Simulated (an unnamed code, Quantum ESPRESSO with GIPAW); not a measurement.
# What 23Na NMR sees in a model substituted crystal

The model is Ti4Ca2Na2O11, made from CaTiO3: 2 Ca replaced by Na, one O taken out, relaxed by DFT.

```xyz
19
Lattice="5.5546 0.1549 -0.0111 0.1549 5.5843 0.0168 -0.0158 0.0237 7.5224" Properties=species:S:1:pos:R:3 pbc="T T T"
Ti    5.7291    5.6124    3.7897
Ti    2.7601    3.2331    7.5276
Ti   -0.3725   -0.0181    7.5027
Ti    2.7597    2.8065    3.7691
Ca    0.1149    2.5626    5.5593
Ca    5.4489    2.6868    1.9694
Na    2.7145    0.1854    2.1204
Na    2.8900    5.7689    5.3721
O     1.3427    1.6802    3.6773
O     3.6945    4.8363    7.4549
O     1.8365    4.4245    3.7304
O     4.5488    1.8427    7.4239
O     4.6550    4.1415    3.8418
O     1.0048    3.6282    0.1122
O     4.2401    1.3995    3.8472
O     0.3644    0.1010    5.7751
O     3.0154    2.7246    1.8059
O     0.1835    0.1247    1.7699
O     2.6728    2.6809    5.7460
```

Atoms are numbered through the whole cell, in this order.

```csv
atom,surroundings,further,mean bond (Å)
Na7,Na[6],"nearest cations 2 Ca, 1 Na, 8 Ti",2.528
Na8,Na[7],"nearest cations 1 Ca, 1 Na, 8 Ti",2.524
```

**Question.** What NMR parameters does DFT with PBE give for these sites (GIPAW shieldings, PAW field gradients)?

To turn shieldings into shifts, lines fitted to measured solids are used. 23Na: δ = (558.5 − σ) / 1.367, zero at aqueous Na+, fitted to 5 measured sites in Na2S, Na2Si2O5, NaCl, NaF and NaOH, with a scatter of 2.9 ppm (standard error over the points kept). Those crystals were relaxed in atoms and cell by the unnamed code on the PAW set used for this model (soft_1). The σ that goes into the line is σ_iso plus the shape term of a spherical sample, 3.6 ppm here. No line is used for 43Ca: fewer than four measured compounds were at hand. Of the shifts, all of 23Na (fitted from 7.17 to 49.8 ppm) lie beyond the fitted range, where the error can exceed the scatter.

σ_iso holds no macroscopic shape term. C_Q is for 23Na.

```csv
atom,σ_iso (ppm),δ_iso (ppm),C_Q (MHz),η_Q
Na7,553.5,1.0,-1.77,0.78
Na8,546.4,6.2,1.26,0.69
```

This is a single arrangement with periodic repeats, not an average over the disorder. The k mesh (2×2×2, shifted) is coarse and was not converged for this cell. The reference line of 23Na has a scatter of 2.9 ppm.

Wall times in the study that this comes from, which may hold more runs than are used here (PBE, Na2Ca2Ti4O11, 19 atoms), on shared hosts:

| program | run | k-mesh | cutoff | hardware | wall time |
| --- | --- | --- | --- | --- | --- |
| unnamed code | SCF and fields at the nuclei | 3×3×3 | 420 eV | 4 threads of Arm Neoverse V2 | 15 s |

Each time is that of one step. Some steps read the files of earlier runs, which need not all be listed here.

[Logs are printed without paths, hosts, clocks, repeated set-up lines and the standing remarks that a program may print on its own settings, such as how far it seeks lower states.]

[Hosts, paths, dates, database ids (printed as entryN), source tags and the programs' standing remarks are cut or masked in the printed files.]

[Where a shifted k mesh is named, it is that of the shielding runs; field gradients and relaxations by the unnamed code can have run on the unshifted mesh.]

[This study's Quantum ESPRESSO runs used a patched development version (8.0dev).]
